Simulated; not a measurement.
# The vacancy V_K (site 1) in K2MoO4 (C2/m) at charge 0, part 2 of 2

Wanted: the geometry of V_K (site 1) at charge 0 in K2MoO4 (C2/m), and the states that it brings. We take a cell of 56 host atoms with 1 K taken out.

Plane-wave PAW DFT, PBEsol; relaxation and single points of a defect supercell.

So far: Set-up; Relaxing the atoms, PBEsol.

## 3. Levels and charges at this geometry

Level of this step: plane-wave PAW DFT, PBEsol; single point of a neutral defect supercell on the structure relaxed with PBEsol.

The relaxed structure is kept and the sampling changed to a 2×2×2 shifted mesh. This run also reports how far each state near the gap is spread, and the spin density at the nuclei.

The sampling is now a 2×2×2 shifted mesh.

File q0_M1.point/input.yaml:

```yaml
crystal:
  checkpoint: "../q0_M1.relax.run"
  host: checkpoint
basis:
  ecutwfc: 420
  xc_grid: 2
hamiltonian:
  xc: pbesol
kpoints:
  mp_grid: { grid: [2, 2, 2], shift: [0.5, 0.5, 0.5] }
magnetization:
  spin_polarized: true
  initial_magnetization: 1
  spin_locking: { lock_magnetization: hard }
scf:
  occupations: { method: fermi_dirac, width: 0.01 }
  max_iter: 60
output:
  forces: true
  eigenvalues: true
  charged_corrections:
    epsilon: [2.71, 2.75, 2.72]
    static_epsilon: [[6.43, 0.0, -0.24], [0.0, 13.84, 0.0], [-0.24, 0.0, 5.46]]
    defect_position: [0.296278, 0.452684, 0.703722]
  eigenstates: { localisation: true }
  populations: true
  efg: {}
  band_densities: [{ bands: [v1, v1] }, { bands: [c1, c1] }]
  write_density: true
  write_potential: true
  volumetric_format: npy
  elf: true
checkpoint:
  read: "../q0_M1.relax.run"
  write: "../q0_M1.point.run"
  compress: false
  write_wavefunctions: false
  write_every: 100000
```

Started as:

```bash
> dft run input.yaml --threads 4 --pin off --max-ram 7536MiB --backend cpu --events-out ev --progress --plain --runs-dir out
```

Numbers of over 12 decimals in the logs are rounded to 6 here.

The log of the run:

```text
[...]
crystal.checkpoint: the structure is that of <dir>, a `relax` run, at its step 9: its result, under pbesol at a charge of 0 e; 55 atoms read, 0 with a starting moment; crystal.structure_sha256 for this input is
Mo: output.efg is read without spin–orbit coupling, which moves field gradients at and beside such atoms by some per cent and up to a factor of two; PAW files take it under magnetization.noncollinear and magnetization.spin_orbit
[...]
Crystal: 55 atoms, lattice volume = 1005.578 Å³
Basis set: ecut = 420 eV, 19613 PW (Γ), exchange–correlation on 144×160×192 points (8 copies of the dense FFT grid, shifted against one another)
Bands: 275, of which v1, the nominal top of the filled ones, is band 220 counted from 1 (219 counted from 0)
Symmetry: 1 space group operations
[...]
k-points: 4 of 8 (time reversal used)
[...]
Stability of the state it starts from, as read at its close in the collinear treatment: not read negative (Ritz values of 1 − χ₀K, real part plus size of imaginary part, from 0.92 to 0.95, by its mixing steps under no symmetry); [...]
Starting moments: Σ|m| = 1 μB on 55 of 55 sites; this step starts from the density that it was given
[...]
iter 1 solved again at ethr=7.35e-6 eV; its pass at ethr=3.10e-3 eV (dr2=3.23e-2 eV) is discarded
SCF iter   1: F=—  HF=-79900.041684 eV  |F-HF|=—  |Δ(HF+E_count)|=         —  Δρ=1.56e-3 (↑4.60e-5 ↓1.56e-3)  dr2=3.16e-2  dr2_m=5.63e-3  M=1.000 μB ∫|m|=1.247 μB  β_m=0.30  ethr=7.35e-6  ⟨swp⟩=4.5  Hψ=13116  notcnv=0
[...]
spin=Collinear: Kerker preconditioning applied to the charge; magnetization (m = ρ↑ − ρ↓) channel mixes plain (no charge-response kernel on spin).
SCF iter   2: F=—  HF=-79900.040165 eV  |F-HF|=—  |Δ(HF+E_count)|=   1.52e-3  Δρ=6.14e-4 (↑3.37e-4 ↓6.14e-4)  dr2=5.95e-3  dr2_m=9.99e-4  M=1.000 μB ∫|m|=1.247 μB  β_m=0.31  ethr=7.19e-6  ⟨swp⟩=2.0  Hψ=2601  notcnv=0
[...]
SCF iter  21: F=-79900.039771 eV  HF=-79900.039771 eV  |F-HF|=5.82e-9  |Δ(HF+E_count)|=  9.02e-10  Δρ=4.87e-7 (↑3.00e-7 ↓4.87e-7)  dr2=7.58e-9  dr2_m=2.24e-10  M=1.000 μB ∫|m|=1.249 μB  ethr=1.88e-12  ⟨swp⟩=6.0  Hψ=9650  notcnv=0
SCF 1 converged in 21 iterations: F = -79900.039771 eV  dr2 = 7.58e-9
[...]
SCF converged after 21 iterations
[...]
Magnetization: 1.0000 μB (220.0000 up, 219.0000 down)
Absolute magnetization: 1.2488 μB (∫|ρ↑−ρ↓|, with the PAW one-centre terms)
[...]
Per-site moments (μB) at R_I (Å): [(-5.793470185246015e-5, 1.096394), (-0.000217142, 1.102036), (-0.000126754, 1.096875), [... 52 left out ...]
Free energy (F): -79900.039771 eV
[...]
Internal energy: -79900.031872 eV  (E = F + TS)
E sigma→0 (E₀):  -79900.035822 eV
Entropy (-TS):   -0.007899 eV (-0.144 meV/atom)
Fermi energy:    3.130542 (↑ 5.351102, ↓ 3.129979) eV
[...]
--- Forces (eV/Å), atoms counted from 1 ---
  atom   1  K      0.00591821    -0.00112957    -0.00292895
  atom   2  K     -0.00555672    -0.00302539     0.00522332
  [... 1 atom left out ...]
  atom   4  K      0.00439492     0.00929243    -0.00771524
  [... 20 atoms left out ...]
  atom  25  O     -0.00260340    -0.00454989    -0.00102195
  [... 2 atoms left out ...]
  atom  28  O     -0.00820538     0.04140594     0.01473202
  [... 6 atoms left out ...]
  atom  35  O     -0.01876852     0.04976692    -0.03343643
  [... 1 atom left out ...]
  atom  37  O      0.01365237    -0.06436662    -0.04432516
  [... 3 atoms left out ...]
  atom  41  O      0.02147220     0.00409747    -0.01622369
  [... 3 atoms left out ...]
  atom  45  O      0.00805435    -0.00448414    -0.00846336
  [... 2 atoms left out ...]
  atom  48  O     -0.00841548     0.00234211    -0.00717137
  [... 2 atoms left out ...]
  atom  51  O      0.00247401    -0.01427233     0.00093471
  [... 4 atoms left out ...]
  max |Σ_I F_I| component: 2.42e-5 eV/Å
--- PAW observables at the nuclei: V_zz in 10²¹ V/m², potentials from the cell's mean, atoms counted from 1 ---
  atom   1  K  V_zz =    -1.637707   η = 0.6880   by run symmetry: allowed
            electrostatic potential = -2064.998520 V   contact ρ = 34664.985032 e/Å³   contact ρ_s (e/Å³): all electrons -0.005468, valence -0.005388
  [... 4 lines on atoms farther from the defect left out ...]
  atom   4  K  V_zz =    -2.004746   η = 0.6141   by run symmetry: allowed
[...]
atom  25  O  V_zz =    -0.824211   η = 0.7882   by run symmetry: allowed
[...]
atom  28  O  V_zz =    -1.163653   η = 0.4272   by run symmetry: allowed
[...]
atom  35  O  V_zz =    -0.916279   η = 0.5369   by run symmetry: allowed
[...]
atom  37  O  V_zz =    -1.292662   η = 0.9335   by run symmetry: allowed
[...]
atom  41  O  V_zz =    -1.308220   η = 0.7374   by run symmetry: allowed
[...]
atom  45  O  V_zz =    -0.866599   η = 0.0077   by run symmetry: allowed
[...]
atom  48  O  V_zz =    -1.496879   η = 0.6084   by run symmetry: allowed
[...]
atom  51  O  V_zz =    -1.716739   η = 0.8540   by run symmetry: allowed
[...]
--- Band table (eV; the first three rows and the last of 8) ---
[...]
[... further k-points left out ...]
--- Löwdin populations: 55 sites ---
  site symbol       q [e]    m [muB]
     0      K      8.1812    -0.0006
     1      K      8.1879    -0.0007
  [... 1 atom left out ...]
     3      K      8.1814    -0.0006
  [... 20 atoms left out ...]
    24      O      6.6408     0.0745
  [... 2 atoms left out ...]
    27      O      6.6769     0.0524
  [... 6 atoms left out ...]
    34      O      6.6711     0.0398
  [... 1 atom left out ...]
    36      O      6.6398     0.0887
  [... 3 atoms left out ...]
    40      O      6.6412     0.0453
  [... 3 atoms left out ...]
    44      O      6.6685     0.0192
  [... 2 atoms left out ...]
    47      O      6.6762     0.0757
  [... 2 atoms left out ...]
    50      O      6.6677     0.0916
  [... 4 atoms left out ...]
  spilling = 0.005873 (of n_electrons = 439.000000)
--- Band densities, each state counted as filled ---
  window                                       electrons  max residual (eV)  cut levels
  bands: [v1, v1]                    1.000000 + 1.000000             1.8e-6           0
  bands: [c1, c1]                    1.000000 + 1.000000             3.1e-5           0
```

Run time: 3.9 min. Hardware: 4 threads of Arm Neoverse V2, shared host; peak memory 5.4 GiB.

Reading the cycles: dr2 is the Hartree energy of the density residual (eV), the measure of convergence; HF is the Harris–Foulkes estimate of the energy, which meets the free energy F at convergence.

Under PBEsol at a 2×2×2 shifted mesh the largest force component on this structure is 0.15 eV/Å, so it isn't at rest in these settings.

From eigenstates.tsv, first k-point; energies on the run's zero. The participation number counts the atoms that a state is spread over, of 55; bands count from 0.

```tsv
spin	band	energy (eV)	occupation	participation	largest share on	share
down	214	2.991	1.00	11.9	O41	0.17
down	215	3.018	1.00	26.7	O39	0.06
down	216	3.035	1.00	25.7	O53	0.07
down	217	3.069	1.00	26.3	O25	0.08
down	218	3.115	0.81	25.2	O51	0.07
down	219	3.132	0.44	19.0	O37	0.11
down	220	7.612	0.00	15.6	Mo23	0.15
down	221	7.753	0.00	13.7	Mo20	0.18
down	222	7.768	0.00	18.6	Mo20	0.11
down	223	7.781	0.00	11.0	Mo23	0.21
down	224	7.796	0.00	16.1	Mo22	0.18
up	214	2.920	1.00	23.1	O45	0.08
up	215	2.952	1.00	26.6	O41	0.08
up	216	2.960	1.00	13.3	O41	0.20
up	217	2.979	1.00	27.8	O28	0.06
up	218	3.014	1.00	15.8	O39	0.12
up	219	3.026	1.00	16.9	O36	0.10
up	220	7.609	0.00	15.7	Mo23	0.15
up	221	7.733	0.00	14.0	Mo20	0.17
up	222	7.761	0.00	17.6	Mo19	0.13
up	223	7.772	0.00	14.5	Mo23	0.16
up	224	7.781	0.00	18.3	Mo23	0.14
```

Valence electrons by atom (Löwdin), nearest atoms first, with the excess over far atoms of the same element, which can also hold differences between inequivalent host sites (the log counts sites from 0):

```tsv
atom	distance from the centre (Å)	electrons	excess
O41	2.77	6.641	-0.052
O25	2.78	6.641	-0.052
O37	2.82	6.640	-0.053
O45	2.93	6.668	-0.024
O35	2.99	6.671	-0.022
O28	3.06	6.677	-0.016
O51	3.29	6.668	-0.025
K1	3.29	8.181	-0.009
```

The largest moments in the atoms' spheres: O51 0.07, O37 0.07, O25 0.06, O48 0.06, O42 0.06, O28 0.04 μB.

Isotropic hyperfine couplings from the contact spin densities (Fermi contact term with core polarisation, no dipolar part), the largest:

```tsv
atom	isotope	distance from the centre (Å)	contact spin density (e/Å³)	A (MHz)
Mo19	95Mo	3.64	-0.110	4.8
Mo16	95Mo	3.65	-0.0963	4.2
Mo22	95Mo	3.53	-0.0934	4.1
Mo21	95Mo	4.11	-0.0757	3.3
Mo18	95Mo	6.65	-0.0613	2.7
Mo23	95Mo	6.26	-0.0480	2.1
Mo20	95Mo	6.27	-0.0464	2.0
O37	17O	2.82	0.0224	-2.0
O51	17O	3.29	0.0207	-1.9
O25	17O	2.78	0.0191	-1.7
```

Spin density in the ac plane at fractional y = 0.453, through the centre, with atoms of K and O within 0.45 Å of it.

Ten even steps from '_' (-0.06 × 1e-2 e/Å³) to '@' (3.37 × 1e-2 e/Å³), each cell a mean:
```
______________________________________________________
______________________::::____________________________
____________________..====..__________________________
____________________--@@%%::__________________________
______________________....____________________________
______________________________________________________
______________________________::::____________________
____________________________..--++==..________________
______________________________..%%**..________________
______________________________________________________
______________________________________________________
______________________________________________________
______________________________________________________
____________________________________________________..
________________________..__________________________..
______________________::::..__________________________
______________________________________________________
______________________________________________________
________________________________..____________________
______________________________..::..__________________
______________________________::==::__________________
______________________________________________________
______________________________________________________
______________________________________________________
```
Columns run along a (9.6 Å), rows up along c (13.7 Å). Atoms in or near the plane, at fractional coordinates: K at (0.29, 0.20), O at (0.42, 0.85), O at (0.59, 0.15), O at (0.59, 0.65).

ELF in the ac plane at fractional y = 0.453, through the centre, with atoms of K and O within 0.45 Å of it. It is the smooth field of the valence electrons, not physical close to the nuclei.

Values, 13 rows by 16 columns, each cell a mean:
```
0.65 0.20 0.08 0.10 0.03 0.17 0.31 0.29 0.18 0.12 0.08 0.08 0.08 0.02 0.18 0.58
0.59 0.26 0.02 0.02 0.10 0.56 0.77 0.77 0.55 0.08 0.39 0.77 0.72 0.17 0.12 0.51
0.07 0.03 0.01 0.00 0.04 0.22 0.39 0.36 0.16 0.05 0.26 0.50 0.40 0.08 0.02 0.05
0.01 0.01 0.00 0.00 0.00 0.00 0.01 0.13 0.51 0.72 0.64 0.28 0.02 0.02 0.01 0.01
0.05 0.03 0.00 0.00 0.00 0.00 0.01 0.20 0.66 0.76 0.74 0.30 0.27 0.60 0.44 0.07
0.02 0.01 0.05 0.04 0.02 0.05 0.04 0.02 0.11 0.19 0.13 0.05 0.58 0.85 0.74 0.15
0.33 0.09 0.23 0.29 0.04 0.08 0.10 0.08 0.06 0.10 0.08 0.02 0.06 0.17 0.12 0.26
0.79 0.44 0.06 0.05 0.06 0.38 0.61 0.58 0.35 0.08 0.15 0.41 0.39 0.07 0.24 0.71
0.34 0.18 0.02 0.01 0.08 0.38 0.66 0.69 0.41 0.06 0.50 0.81 0.70 0.16 0.05 0.28
0.02 0.02 0.03 0.43 0.68 0.59 0.26 0.07 0.18 0.33 0.26 0.16 0.08 0.02 0.02 0.02
0.02 0.02 0.10 0.74 0.78 0.81 0.51 0.13 0.70 0.80 0.81 0.40 0.06 0.21 0.15 0.02
0.04 0.03 0.01 0.15 0.29 0.23 0.06 0.07 0.38 0.55 0.45 0.11 0.53 0.85 0.78 0.20
0.06 0.02 0.02 0.02 0.08 0.20 0.11 0.04 0.04 0.08 0.07 0.03 0.30 0.58 0.45 0.10
```
Columns run along a (9.6 Å), rows up along c (13.7 Å). Atoms in or near the plane, at fractional coordinates: K at (0.29, 0.20), O at (0.42, 0.85), O at (0.59, 0.15), O at (0.59, 0.65).

Valence density in the ac plane at fractional y = 0.453, through the centre, with atoms of K and O within 0.45 Å of it. It is the smooth field of the valence electrons, not physical close to the nuclei.

Values in e/Å³, 13 rows by 16 columns, each cell a mean:
```
0.4 0.2 0.1 0.1 0.0 0.1 0.4 0.5 0.2 0.1 0.1 0.1 0.0 0.0 0.1 0.2
0.3 0.1 0.0 0.0 0.0 0.3 1.8 2.1 0.4 0.1 0.3 0.9 0.7 0.1 0.1 0.2
0.0 0.0 0.0 0.0 0.0 0.0 0.2 0.2 0.1 0.0 0.2 0.5 0.3 0.1 0.0 0.0
0.0 0.0 0.0 0.0 0.0 0.0 0.0 0.0 0.3 1.4 0.9 0.1 0.0 0.0 0.0 0.0
0.0 0.0 0.0 0.0 0.0 0.0 0.0 0.0 0.5 2.6 1.6 0.2 0.2 0.6 0.4 0.1
0.0 0.0 0.0 0.0 0.0 0.0 0.0 0.0 0.0 0.1 0.1 0.1 0.4 1.3 0.8 0.1
0.1 0.1 0.1 0.2 0.1 0.1 0.1 0.1 0.1 0.1 0.0 0.0 0.0 0.1 0.1 0.1
0.6 0.2 0.1 0.0 0.0 0.2 1.2 1.4 0.3 0.1 0.1 0.3 0.2 0.1 0.1 0.4
0.1 0.0 0.0 0.0 0.0 0.2 1.1 1.1 0.2 0.1 0.3 1.1 0.7 0.1 0.0 0.1
0.0 0.0 0.0 0.3 1.3 1.1 0.2 0.1 0.1 0.2 0.2 0.1 0.1 0.0 0.0 0.0
0.0 0.0 0.1 1.0 3.2 2.7 0.5 0.1 0.7 3.1 1.7 0.2 0.1 0.1 0.1 0.0
0.0 0.0 0.0 0.1 0.2 0.2 0.1 0.0 0.2 0.6 0.4 0.1 0.4 1.5 1.1 0.2
0.0 0.0 0.0 0.0 0.1 0.1 0.1 0.0 0.0 0.0 0.0 0.0 0.2 0.5 0.3 0.1
```
Columns run along a (9.6 Å), rows up along c (13.7 Å). Atoms in or near the plane, at fractional coordinates: K at (0.29, 0.20), O at (0.42, 0.85), O at (0.59, 0.15), O at (0.59, 0.65).

From the caveats of place-levels on the PBEsol run of this state at a 2×2×2 shifted mesh, each cut to its opening words:

- charge 0 (1 μB): its displacements don't fall off away from the defect: farther atoms stand 0.075 Å off the host's places

## 4. What came out

```yaml
charge: 0
total_moment: 1.00 μB, locked in the input
energy_gained_in_the_first_finished_relaxation_of_this_state_as_set_up: 1.43 eV, from the randomly displaced start
largest_displacement_from_the_ideal_sites: 0.40 Å
atoms_nearest_to_the_centre: O 2.77, O 2.78, O 2.82, O 2.93, O 2.99, O 3.06 Å
states_at_the_filling_edge: filled in part
largest_moment_in_an_atom_s_sphere: 0.07 μB on O51; 1 other comes within a tenth of that
```

In words: At charge 0 the cell relaxes by 1.43 eV from its start (a figure that depends in part on that start) in its first finished relaxation; after the last one (PBEsol) atoms stand up to 0.40 Å from the ideal sites. place-levels (PBEsol) holds charge 0 at 1 μB, and puts (+1/0) at 0.00 eV (with band filling) and (0/−1) at 0.12 eV above the valence top, with a gap of 4.33 eV. The energy fell by 1.427 eV from the randomly displaced start; against the sites as typed, K1 ends farthest off, by 0.40 Å, once the mean shift is taken out. Under PBEsol at a 2×2×2 shifted mesh, some levels at the filling edge are filled in part, under a smearing of 0.01 eV. Under PBEsol the spin or a carrier reads as spread out; as far as it is, those hyperfine couplings shrink as the cell grows and aren't those of a centre alone. What this leaves open: PBEsol makes the gap too small and tends to spread out bound carriers; force components of up to 0.15 eV/Å remain in a run at the final settings.

[Logs are printed without paths, hosts, clocks, repeated set-up lines and the standing remarks that a program may print on its own settings, such as how far it seeks lower states.]

[Hosts, paths, dates, database ids (printed as entryN), source tags and the programs' standing remarks are cut or masked in the printed files.]

[A defect's name tells the site on which it was built; relaxed atoms can leave that site.]

[For some hosts the program warned that the k-mesh of the response run may be too coarse for force constants and the static dielectric constant; such warnings are not shown here.]
